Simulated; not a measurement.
# Charge state +1 of Sb_Li (site 1) in Li5SbO5 (C2/m)

One charge state (+1) of a antisite in Li5SbO5 (C2/m), run in a cell of 88 host atoms with 1 Li taken out and 1 Sb put in.

Method: plane-wave PAW DFT, PBEsol; relaxation and single points of a defect supercell at fixed charge in a uniform background.

### 1. Starting point

The cell holds 88 atoms: 39 Li, 9 Sb and 40 O. Cell: a = 10.478 Å, b = 10.478 Å, c = 11.601 Å, α = 107.4°, β = 107.4°, γ = 45.2°. It derives from Li5SbO5 (space group C2/m). Nearest the centre at fractional (0.656, 0.656, 0.570): Sb81 at 0.00 Å, O73 at 2.00 Å, O66 at 2.05 Å, O44 at 2.05 Å, O87 at 2.07 Å, O85 at 2.22 Å, Li47 at 2.62 Å, Li25 at 2.62 Å. The cell carries charge +1.

Known beforehand: the electronic dielectric constant, (3.28, 3.42, 3.24), and the static one, principal values (10.17, 11.71, 14.19), from a response run on this crystal (DFPT, PBEsol) at that run's own cell.

The cell's shortest repeat is 8.1 Å.

The run is spin-polarised, with the moment locked to 1 μB.

### 2. Relaxing the atoms, PBEsol

Random displacements of about 0.05 Å break the site symmetry at the start, so that the relaxation can reach a distorted minimum if there is one. Forces are taken at one point at (¼, ¼, ¼). The cell holds 1 electron fewer than the neutral one, with a uniform background that keeps it neutral on the whole. The electron count is odd, so at least one spin is unpaired; this run locks the moment at 1 μB.

Input file qp1_M1.relax/input.yaml:

```yaml
crystal:
  lattice:
    - [9.67252098, -4.02857631, -0.00426999]
    - [9.67252098, 4.02857631, -0.00426999]
    - [-3.76185093, 0.0, 10.97365032]
  atoms:
    - { symbol: Li, position: [0.14416166, 0.14416166, 0.32854629] }
    - { symbol: Li, position: [0.0, 0.0, 0.25] }
    - { symbol: Li, position: [0.34427385, 0.34427385, 0.43001391] }
    - { symbol: Li, position: [0.15572615, 0.15572615, 0.06998609] }
    - { symbol: Li, position: [0.35583834, 0.35583834, 0.17145371] }
    - { symbol: Sb, position: [0.0, 0.0, 0.0] }
    - { symbol: O, position: [0.07251339, 0.07251339, 0.41288109] }
    - { symbol: O, position: [0.25, 0.25, 0.0] }
    - { symbol: O, position: [0.42104472, 0.42104472, 0.34073076] }
    - { symbol: O, position: [0.07895528, 0.07895528, 0.15926924] }
    - { symbol: O, position: [0.42748661, 0.42748661, 0.08711891] }
    - { symbol: Li, position: [0.14416166, 0.14416166, 0.82854629] }
    - { symbol: Li, position: [0.0, 0.0, 0.75] }
    - { symbol: Li, position: [0.34427385, 0.34427385, 0.93001391] }
    - { symbol: Li, position: [0.15572615, 0.15572615, 0.56998609] }
    - { symbol: Li, position: [0.35583834, 0.35583834, 0.67145371] }
    - { symbol: Sb, position: [0.0, 0.0, 0.5] }
    - { symbol: O, position: [0.07251339, 0.07251339, 0.91288109] }
    - { symbol: O, position: [0.25, 0.25, 0.5] }
    - { symbol: O, position: [0.42104472, 0.42104472, 0.84073076] }
    - { symbol: O, position: [0.07895528, 0.07895528, 0.65926924] }
    - { symbol: O, position: [0.42748661, 0.42748661, 0.58711891] }
    - { symbol: Li, position: [0.14416166, 0.64416166, 0.32854629] }
    - { symbol: Li, position: [0.0, 0.5, 0.25] }
    - { symbol: Li, position: [0.34427385, 0.84427385, 0.43001391] }
    - { symbol: Li, position: [0.15572615, 0.65572615, 0.06998609] }
    - { symbol: Li, position: [0.35583834, 0.85583834, 0.17145371] }
    - { symbol: Sb, position: [0.0, 0.5, 0.0] }
    - { symbol: O, position: [0.07251339, 0.57251339, 0.41288109] }
    - { symbol: O, position: [0.25, 0.75, 0.0] }
    - { symbol: O, position: [0.42104472, 0.92104472, 0.34073076] }
    - { symbol: O, position: [0.07895528, 0.57895528, 0.15926924] }
    - { symbol: O, position: [0.42748661, 0.92748661, 0.08711891] }
    - { symbol: Li, position: [0.14416166, 0.64416166, 0.82854629] }
    - { symbol: Li, position: [0.0, 0.5, 0.75] }
    - { symbol: Li, position: [0.34427385, 0.84427385, 0.93001391] }
    - { symbol: Li, position: [0.15572615, 0.65572615, 0.56998609] }
    - { symbol: Li, position: [0.35583834, 0.85583834, 0.67145371] }
    - { symbol: Sb, position: [0.0, 0.5, 0.5] }
    - { symbol: O, position: [0.07251339, 0.57251339, 0.91288109] }
    - { symbol: O, position: [0.25, 0.75, 0.5] }
    - { symbol: O, position: [0.42104472, 0.92104472, 0.84073076] }
    - { symbol: O, position: [0.07895528, 0.57895528, 0.65926924] }
    - { symbol: O, position: [0.42748661, 0.92748661, 0.58711891] }
    - { symbol: Li, position: [0.64416166, 0.14416166, 0.32854629] }
    - { symbol: Li, position: [0.5, 0.0, 0.25] }
    - { symbol: Li, position: [0.84427385, 0.34427385, 0.43001391] }
    - { symbol: Li, position: [0.65572615, 0.15572615, 0.06998609] }
    - { symbol: Li, position: [0.85583834, 0.35583834, 0.17145371] }
    - { symbol: Sb, position: [0.5, 0.0, 0.0] }
    - { symbol: O, position: [0.57251339, 0.07251339, 0.41288109] }
    - { symbol: O, position: [0.75, 0.25, 0.0] }
    - { symbol: O, position: [0.92104472, 0.42104472, 0.34073076] }
    - { symbol: O, position: [0.57895528, 0.07895528, 0.15926924] }
    - { symbol: O, position: [0.92748661, 0.42748661, 0.08711891] }
    - { symbol: Li, position: [0.64416166, 0.14416166, 0.82854629] }
    - { symbol: Li, position: [0.5, 0.0, 0.75] }
    - { symbol: Li, position: [0.84427385, 0.34427385, 0.93001391] }
    - { symbol: Li, position: [0.65572615, 0.15572615, 0.56998609] }
    - { symbol: Li, position: [0.85583834, 0.35583834, 0.67145371] }
    - { symbol: Sb, position: [0.5, 0.0, 0.5] }
    - { symbol: O, position: [0.57251339, 0.07251339, 0.91288109] }
    - { symbol: O, position: [0.75, 0.25, 0.5] }
    - { symbol: O, position: [0.92104472, 0.42104472, 0.84073076] }
    - { symbol: O, position: [0.57895528, 0.07895528, 0.65926924] }
    - { symbol: O, position: [0.92748661, 0.42748661, 0.58711891] }
    - { symbol: Li, position: [0.64416166, 0.64416166, 0.32854629] }
    - { symbol: Li, position: [0.5, 0.5, 0.25] }
    - { symbol: Li, position: [0.84427385, 0.84427385, 0.43001391] }
    - { symbol: Li, position: [0.65572615, 0.65572615, 0.06998609] }
    - { symbol: Li, position: [0.85583834, 0.85583834, 0.17145371] }
    - { symbol: Sb, position: [0.5, 0.5, 0.0] }
    - { symbol: O, position: [0.57251339, 0.57251339, 0.41288109] }
    - { symbol: O, position: [0.75, 0.75, 0.0] }
    - { symbol: O, position: [0.92104472, 0.92104472, 0.34073076] }
    - { symbol: O, position: [0.57895528, 0.57895528, 0.15926924] }
    - { symbol: O, position: [0.92748661, 0.92748661, 0.08711891] }
    - { symbol: Li, position: [0.64416166, 0.64416166, 0.82854629] }
    - { symbol: Li, position: [0.5, 0.5, 0.75] }
    - { symbol: Li, position: [0.84427385, 0.84427385, 0.93001391] }
    - { symbol: Sb, position: [0.65572615, 0.65572615, 0.56998609] }
    - { symbol: Li, position: [0.85583834, 0.85583834, 0.67145371] }
    - { symbol: Sb, position: [0.5, 0.5, 0.5] }
    - { symbol: O, position: [0.57251339, 0.57251339, 0.91288109] }
    - { symbol: O, position: [0.75, 0.75, 0.5] }
    - { symbol: O, position: [0.92104472, 0.92104472, 0.84073076] }
    - { symbol: O, position: [0.57895528, 0.57895528, 0.65926924] }
    - { symbol: O, position: [0.92748661, 0.92748661, 0.58711891] }
  host:
    repeats: [2, 2, 2]
    atoms:
      - { symbol: Li, position: [0.28832333, 0.28832333, 0.65709259] }
      - { symbol: Li, position: [0.0, 0.0, 0.5] }
      # ... 9 more atoms of the perfect host
total_charge: 1
basis:
  ecutwfc: 420
  xc_grid: 2
hamiltonian:
  xc: pbesol
kpoints:
  mp_grid: { grid: [1, 1, 1], shift: [0.25, 0.25, 0.25] }
magnetization:
  spin_polarized: true
  initial_magnetization: 1
  spin_locking: { lock_magnetization: hard }
scf:
  occupations: { method: fixed }
  max_iter: 80
output:
  forces: true
  charged_corrections:
    epsilon: [3.28, 3.42, 3.24]
    static_epsilon: [[14.06, 0.0, 0.71], [0.0, 11.71, 0.0], [0.71, 0.0, 10.3]]
    defect_position: [0.655726, 0.655726, 0.569986]
relax:
  f_tol: 0.02
  max_steps: 80
  random_displacement: { amplitude: 0.05, seed: 3037 }
checkpoint:
  write: "../qp1_M1.relax.run"
  compress: false
  write_wavefunctions: true
  write_every: 100000
```

Launch:

```console
$ dft run input.yaml --threads 4 --pin off --max-ram 7536MiB --backend cpu --events-out ev --progress --plain --runs-dir out
```

Numbers of over 12 decimals in the logs are rounded to 6 here.

What it wrote:

```text
[... repeated set-up lines and file paths are left out, and long positions are rounded to six places ...]
Engine: dft, aarch64-unknown-linux-gnu
Pseudopotentials: kind: paw
Pseudopotential: Li, paw, valence charge 3, recommended cutoff 420 eV (normal), Li.paw
Pseudopotential: Sb, paw, valence charge 15, recommended cutoff 420 eV (normal), Sb.paw
Pseudopotential: O, paw, valence charge 6, recommended cutoff 420 eV (normal), O.paw
Functional definition: PBEsol
  exchange = pbesol_x
  correlation = pbesol_c
Crystal: 88 atoms, lattice volume = 855.080 Å³
Basis set: ecut = 420 eV, 16739 PW (Γ), exchange–correlation on 144×144×160 points (8 copies of the dense FFT grid, shifted against one another)
Bands: 334, of which v1, the nominal top of the filled ones, is band 246 counted from 1 (245 counted from 0)
Symmetry: 1 space group operations
k-points: 1
Non-local potential: Li, projectors of the file, l = 0: 3, l = 1: 2, l = 2: 1
Non-local potential: Sb, projectors of the file, l = 0: 2, l = 1: 2, l = 2: 2, l = 3: 2
Non-local potential: O, projectors of the file, l = 0: 2, l = 1: 2, l = 2: 1
PAW form: soft (Blöchl's): semilocal exchange-correlation on the pseudo side does not see the compensation charge
PAW frozen core: Sb, regenerated for the run's functional, and the local potential with it (the file was generated under x = pbe(κ = 0.804, μ = 0.219515), c = pbe(β = 0.066725))
PAW frozen core: O, regenerated for the run's functional, and the local potential with it (the file was generated under x = pbe(κ = 0.804, μ = 0.219515), c = pbe(β = 0.066725))
PAW one-centre angular grid: Li, 110 points (default); XC on 64 Gauss nodes
PAW one-centre angular grid: Sb, 590 points (default); XC on 64 Gauss nodes
PAW one-centre angular grid: O, 110 points (default); XC on 64 Gauss nodes
Initial density: superposition of atomic densities (chi_scale 0.1, normalization cell, long waves kept (reshape's long-wave potential 0.23 eV rms))
Starting moments: Σ|m| = 1 μB on 88 of 88 sites
Initial wavefunctions: pseudopotential atomic-orbital guess
Functional: x = pbesol(κ = 0.804, μ = 0.123457), c = pbesol(β = 0.046)
SCF iter   1: F=—  HF=-88106.195338 eV  |F-HF|=—  |Δ(HF+E_count)|=         —  Δρ=4.05e-2 (↑3.88e-2 ↓4.05e-2)  dr2=6.01e1  dr2_m=2.61e-2  M=1.000 μB ∫|m|=1.024 μB  β_m=0.30  ethr=3.10e-3  ⟨swp⟩=4.0  Hψ=2112  notcnv=0  defer=170
preconditioner: auto → Resta (q_TF=auto, 2.487 Å⁻¹)  ε∞=3.1  [insulator: Δε(μ)=0.298 eV  Ē_g=15.538 eV  n_scr=214 (ndim 8)  ℏωp=22.8 eV  f_vac=0.000  ε∞_Penn≈3.1]
spin=Collinear: Resta preconditioning applied to the charge; magnetization (m = ρ↑ − ρ↓) channel mixes plain (no charge-response kernel on spin).
SCF iter   2: F=—  HF=-88094.462520 eV  |F-HF|=—  |Δ(HF+E_count)|=    1.17e1  Δρ=2.63e-2 (↑2.51e-2 ↓2.63e-2)  dr2=2.23e1  dr2_m=2.52e-2  M=1.000 μB ∫|m|=1.023 μB  β_m=0.50  ethr=3.10e-3  ⟨swp⟩=2.0  Hψ=858  notcnv=0  defer=169
SCF iter   3: F=—  HF=-88088.233668 eV  |F-HF|=—  |Δ(HF+E_count)|=    6.23e0  Δρ=8.73e-3 (↑8.57e-3 ↓8.73e-3)  dr2=3.16e0  dr2_m=7.65e-3  M=1.000 μB ∫|m|=1.046 μB  β_m=0.54  ethr=3.10e-3  ⟨swp⟩=3.0  Hψ=1012  notcnv=0  defer=170
SCF iter   4: F=—  HF=-88087.694394 eV  |F-HF|=—  |Δ(HF+E_count)|=   5.39e-1  Δρ=3.82e-3 (↑3.82e-3 ↓3.12e-3)  dr2=5.24e-1  dr2_m=6.87e-3  M=1.000 μB ∫|m|=1.061 μB  β_m=0.58  ethr=6.43e-4  ⟨swp⟩=3.0  Hψ=801  notcnv=0  defer=173
SCF iter   5: F=—  HF=-88087.679233 eV  |F-HF|=—  |Δ(HF+E_count)|=   1.52e-2  Δρ=2.15e-3 (↑2.15e-3 ↓1.61e-3)  dr2=1.63e-1  dr2_m=1.87e-3  M=1.000 μB ∫|m|=1.066 μB  β_m=0.64  ethr=1.07e-4  ⟨swp⟩=3.0  Hψ=923  notcnv=0  defer=173
SCF iter   6: F=—  HF=-88087.700548 eV  |F-HF|=—  |Δ(HF+E_count)|=   2.13e-2  Δρ=1.61e-3 (↑1.61e-3 ↓1.04e-3)  dr2=6.94e-2  dr2_m=1.91e-3  M=1.000 μB ∫|m|=1.067 μB  β_m=0.56  ethr=3.31e-5  ⟨swp⟩=3.0  Hψ=831  notcnv=0  defer=173
SCF iter   7: F=—  HF=-88087.700417 eV  |F-HF|=—  |Δ(HF+E_count)|=   1.31e-4  Δρ=3.61e-4 (↑3.61e-4 ↓3.41e-4)  dr2=5.26e-3  dr2_m=3.87e-5  M=1.000 μB ∫|m|=1.068 μB  β_m=0.68  ethr=1.41e-5  ⟨swp⟩=3.0  Hψ=858  notcnv=0  defer=173
SCF iter   8: F=—  HF=-88087.704753 eV  |F-HF|=—  |Δ(HF+E_count)|=   4.34e-3  Δρ=2.83e-4 (↑2.83e-4 ↓2.37e-4)  dr2=2.60e-3  dr2_m=2.63e-5  M=1.000 μB ∫|m|=1.068 μB  β_m=0.62  ethr=1.07e-6  ⟨swp⟩=2.0  Hψ=912  notcnv=0  defer=173
SCF iter   9: F=—  HF=-88087.705229 eV  |F-HF|=—  |Δ(HF+E_count)|=   4.75e-4  Δρ=9.42e-5 (↑9.42e-5 ↓7.59e-5)  dr2=2.58e-4  dr2_m=4.88e-6  M=1.000 μB ∫|m|=1.068 μB  β_m=0.68  ethr=5.29e-7  ⟨swp⟩=2.0  Hψ=827  notcnv=0  defer=173
SCF iter  10: F=—  HF=-88087.705453 eV  |F-HF|=—  |Δ(HF+E_count)|=   2.25e-4  Δρ=3.85e-5 (↑3.85e-5 ↓3.58e-5)  dr2=4.36e-5  dr2_m=3.89e-7  M=1.000 μB ∫|m|=1.068 μB  β_m=0.68  ethr=5.25e-8  ⟨swp⟩=2.0  Hψ=771  notcnv=0  defer=173
SCF iter  11: F=—  HF=-88087.705479 eV  |F-HF|=—  |Δ(HF+E_count)|=   2.55e-5  Δρ=1.88e-5 (↑1.88e-5 ↓1.74e-5)  dr2=1.13e-5  dr2_m=4.57e-8  M=1.000 μB ∫|m|=1.068 μB  β_m=0.67  ethr=2.04e-9  ⟨swp⟩=4.0  Hψ=1704  notcnv=0
SCF iter  12: F=-88087.705484 eV  HF=-88087.705484 eV  |F-HF|=4.38e-7  |Δ(HF+E_count)|=   4.81e-6  Δρ=5.80e-6 (↑5.70e-6 ↓5.80e-6)  dr2=1.18e-6  dr2_m=1.11e-8  M=1.000 μB ∫|m|=1.068 μB  ethr=2.04e-9  ⟨swp⟩=3.0  Hψ=1484  notcnv=0
[...]
relax step  13: F+E_penalty+E_count = -88092.76347291 eV  Δ(F+E_penalty+E_count) = +2.505e-2 eV  max|allowed force component| = 4.640e-1 eV/Å  Δτ_max = 0.1000 Å  (8 SCF iters, dr2 threshold 1.75e-6 eV, rejected (line search))
relax step  14: F+E_penalty+E_count = -88092.79337505 eV  Δ(F+E_penalty+E_count) = -4.851e-3 eV  max|allowed force component| = 4.102e-2 eV/Å  Δτ_max = 0.0485 Å  (9 SCF iters, accepted)
relax step  15: F+E_penalty+E_count = -88092.79505089 eV  Δ(F+E_penalty+E_count) = -1.676e-3 eV  max|allowed force component| = 8.742e-2 eV/Å  Δτ_max = 0.0500 Å  (7 SCF iters, dr2 threshold 7.02e-7 eV, accepted)
relax step  16: F+E_penalty+E_count = -88092.79602695 eV  Δ(F+E_penalty+E_count) = -9.761e-4 eV  max|allowed force component| = 3.011e-2 eV/Å  Δτ_max = 0.0080 Å  (5 SCF iters, dr2 threshold 3.19e-6 eV, accepted)
[...]
relax step  17: F+E_penalty+E_count = -88092.79638005 eV  Δ(F+E_penalty+E_count) = -3.531e-4 eV  max|allowed force component| = 1.534e-2 eV/Å  Δτ_max = 0.0031 Å  (6 SCF iters, accepted)
NSCF: frozen V_eff on 1 k-points
the band table was solved once a step of the walk had ended and its energy, with any forces and stress, was formed, with the checks that follow a solve (3096 applications of the Hamiltonian). They found nothing against the state; [...]
SCF converged after 6 iterations
Stability checked in part: among states of this total moment the steps that led to this state did not find it unstable. No probe was made; neither looks for a lower state of another moment (fixed_total_moment; see scf.lower_state_search)
Magnetization: 1.0000 μB (246.0000 up, 245.0000 down)
Absolute magnetization: 1.0721 μB (∫|ρ↑−ρ↓|, with the PAW one-centre terms)
Spin contamination: 0.0006 ħ² per cell (⟨S²⟩ above its minimum at these occupations)
Per-site moments (μB) at R_I (Å): [(0.000187653, 0.782915), (0.000124486, 0.808752), (0.0003503, 0.826253), [... 85 left out ...]
Free energy (F): -88092.796380 eV
Harris-Foulkes:  -88092.796380 eV  (|F-HF|=4.19e-9)
Internal energy: -88092.796380 eV  (E = F + TS)
E sigma→0 (E₀):  -88092.796380 eV
Fermi energy:    8.437792 (↑ 8.437792, ↓ 5.803804) eV
--- Per-component energies (eV) ---
  E_band       = -5048.941322
  E_kinetic    = 9814.321905
  E_local      = -37315.031928  (includes V_loc(G=0)·N_el)
  E_nonlocal   = 3994.874787
  E_hartree    = 15056.141611
  E_xc         = -4603.545072
  E_vxc        = -5200.090733  (∫ρ·V_xc dr)
  E_paw        = -47431.551002  (= ΣΔE_a)
  E_vpaw       = -6455.395783  (= ΣTr[D̂ρ^β])
  E_aug_tail   = 0.098363  (compensation charges beyond the density's cutoff)
  E_ewald      = -27612.503275
  E_core_change = 4.398229  (= ΣΔE_core)
  E_smearing   = -0.000000  (= −TS)
  E_closure    = 0.000000  (closes the sum)
  E_deformation_potential = 16.811673  (in the stress; not in F)
  Σ components = -88092.796380   (vs F -88092.796380, Δ=0.00e0)
--- Forces (eV/Å), atoms counted from 1 ---
  atom   1  Li    -0.00184058     0.00049529    -0.00214877
  atom   2  Li    -0.00124847     0.00056298    -0.00051073
  [... 22 atoms left out ...]
  atom  25  Li     0.00035857    -0.00147781     0.00238413
  [... 12 atoms left out ...]
  atom  38  Li    -0.00067355     0.00071287    -0.00228721
  [... 5 atoms left out ...]
  atom  44  O     -0.00443697    -0.00381851     0.00033127
  [... 2 atoms left out ...]
  atom  47  Li    -0.00228221    -0.00107321    -0.00236512
  [... 12 atoms left out ...]
  atom  60  Li    -0.00400588    -0.00179146    -0.00207892
  [... 5 atoms left out ...]
  atom  66  O     -0.00822843     0.00702725     0.00143664
  [... 6 atoms left out ...]
  atom  73  O     -0.00030502    -0.00924322     0.00340936
  [... 7 atoms left out ...]
  atom  81  Sb     0.01512805     0.01533689     0.00831362
  [... 3 atoms left out ...]
  atom  85  O     -0.00344590    -0.00400771    -0.00510209
  [... 1 atom left out ...]
  atom  87  O      0.00397126    -0.00175024    -0.00868218
  [... 1 atom left out ...]
  max |Σ_I F_I| component: 9.02e-5 eV/Å
--- Charged-cell corrections in eV (Makov–Payne, q = +1.000 e, ε = [[14.060, 0.000, 0.710], [0.000, 11.710, 0.000], [0.710, 0.000, 10.300]]) ---
  F (periodic)     = -88092.796380  (uncorrected; the corrections below are reported, never added to it)
  E_corr1          = +0.174125  (monopole, q²α_M/2ε̄L, of the cell on which ε is isotropic)
  F Makov-Payne    = -88092.622255  (F + E_corr1; no measured alignment; for a localised charge, not one spread in a band: unchecked)
  no potential alignment in this run, which stands beside a crystal: run the host's input off dft write-host-input, and read the two finished runs by dft place-levels (neither reads a slab, a wire or a sheet, whose cell leaves a vacuum)
--- Band table (eV) ---
  k-point 0 ↑: bands = ["-37.2286", "-37.1382", "-37.0651", "-37.0154", [... 326 left out ...] "17.5187", "17.6401", "17.7189", "17.7402"]
  k-point 0 ↓: bands = ["-37.2271", "-37.1369", "-37.0646", "-37.0150", [... 326 left out ...] "17.5344", "17.6627", "17.7382", "17.7610"]
--- Relaxed structure (17 steps of the walk, 15 accepted, 0 SCFs on fresh bases) ---
  F+E_penalty+E_count = -88092.79638005 eV   max|allowed force component| = 1.534e-2 eV/Å
  atoms:
    - { symbol: Li, position: [0.141866, 0.140238, 0.321613] }
    - { symbol: Li, position: [0.004780, -0.006651, 0.247529] }
    [... 22 atoms left out ...]
    - { symbol: Li, position: [0.340567, 0.854845, 0.429106] }
    [... 12 atoms left out ...]
    - { symbol: Li, position: [0.323239, 0.874570, 0.677790] }
    [... 5 atoms left out ...]
    - { symbol: O, position: [0.413102, 0.933003, 0.588353] }
    [... 2 atoms left out ...]
    - { symbol: Li, position: [0.853264, 0.334962, 0.427170] }
    [... 12 atoms left out ...]
    - { symbol: Li, position: [0.871483, 0.335922, 0.683453] }
    [... 5 atoms left out ...]
    - { symbol: O, position: [0.931256, 0.414352, 0.586520] }
    [... 6 atoms left out ...]
    - { symbol: O, position: [0.585070, 0.594797, 0.448306] }
    [... 7 atoms left out ...]
    - { symbol: Sb, position: [0.674831, 0.675241, 0.622113] }
    [... 3 atoms left out ...]
    - { symbol: O, position: [0.741364, 0.741209, 0.495025] }
    [... 1 atom left out ...]
    - { symbol: O, position: [0.594540, 0.560264, 0.667426] }
    [... 1 atom left out ...]
```

It took 8.3 min on 4 threads of Arm Neoverse V1, shared host; peak memory 3.3 GiB; 32 min of CPU time.

Step by step:

```
step  energy less that of the first step (eV)  largest force component (eV/Å)
   1                                   0.0000                          5.3940
   2                                  -3.6374                          2.2717
   3                                  -4.5935                          0.9089
   4                                  -4.9295                          0.4316
   5                                  -4.9648                          0.4647
   6                                  -5.0229                          0.2658
   7                                  -5.0557                          0.0940
   8                                  -5.0624                          0.0561
   9                                  -5.0653                          0.0756
  10                                  -5.0732                          0.0964
  11                                  -5.0647                          0.1551
  12                                  -5.0830                          0.0635
  13                                  -5.0580                          0.4640
  14                                  -5.0879                          0.0410
  15                                  -5.0896                          0.0874
  16                                  -5.0905                          0.0301
  17                                  -5.0909                          0.0153
```

Relaxation steps 11, 13 were tried and not accepted.

The atoms that moved most (Å, from the sites as typed, ahead of the random displacement, the mean shift of all atoms taken out):

```
atom      dx      dy      dz  length
Sb81   0.179   0.005   0.568   0.595
 O73   0.205   0.042   0.384   0.438
Li38  -0.157   0.210   0.065   0.270
 O41   0.020  -0.019   0.249   0.251
  O9   0.188   0.117  -0.048   0.227
 O63   0.049   0.018  -0.220   0.226
Li60  -0.085  -0.140   0.128   0.208
Li78   0.008  -0.004   0.184   0.185
```

The largest force component ends at 0.0153 eV/Å, within the tolerance of 0.02 eV/Å. The energy fell by 5.09 eV, counted from the randomly displaced start.

Neighbours of Sb81 at the end:

```
atom  distance (Å)
 O66         2.122
 O87         2.123
 O44         2.127
 O73         2.150
 O85         2.246
Li57         2.748
Li35         2.763
Li60         2.777
Li78         2.809
```

(Continued in part 2 of 2.)

[Logs are printed without paths, hosts, clocks, repeated set-up lines and the standing remarks that a program may print on its own settings, such as how far it seeks lower states.]

[Hosts, paths, dates, database ids (printed as entryN), source tags and the programs' standing remarks are cut or masked in the printed files.]

[A defect's name tells the site on which it was built; relaxed atoms can leave that site.]

[For some hosts the program warned that the k-mesh of the response run may be too coarse for force constants and the static dielectric constant; such warnings are not shown here.]
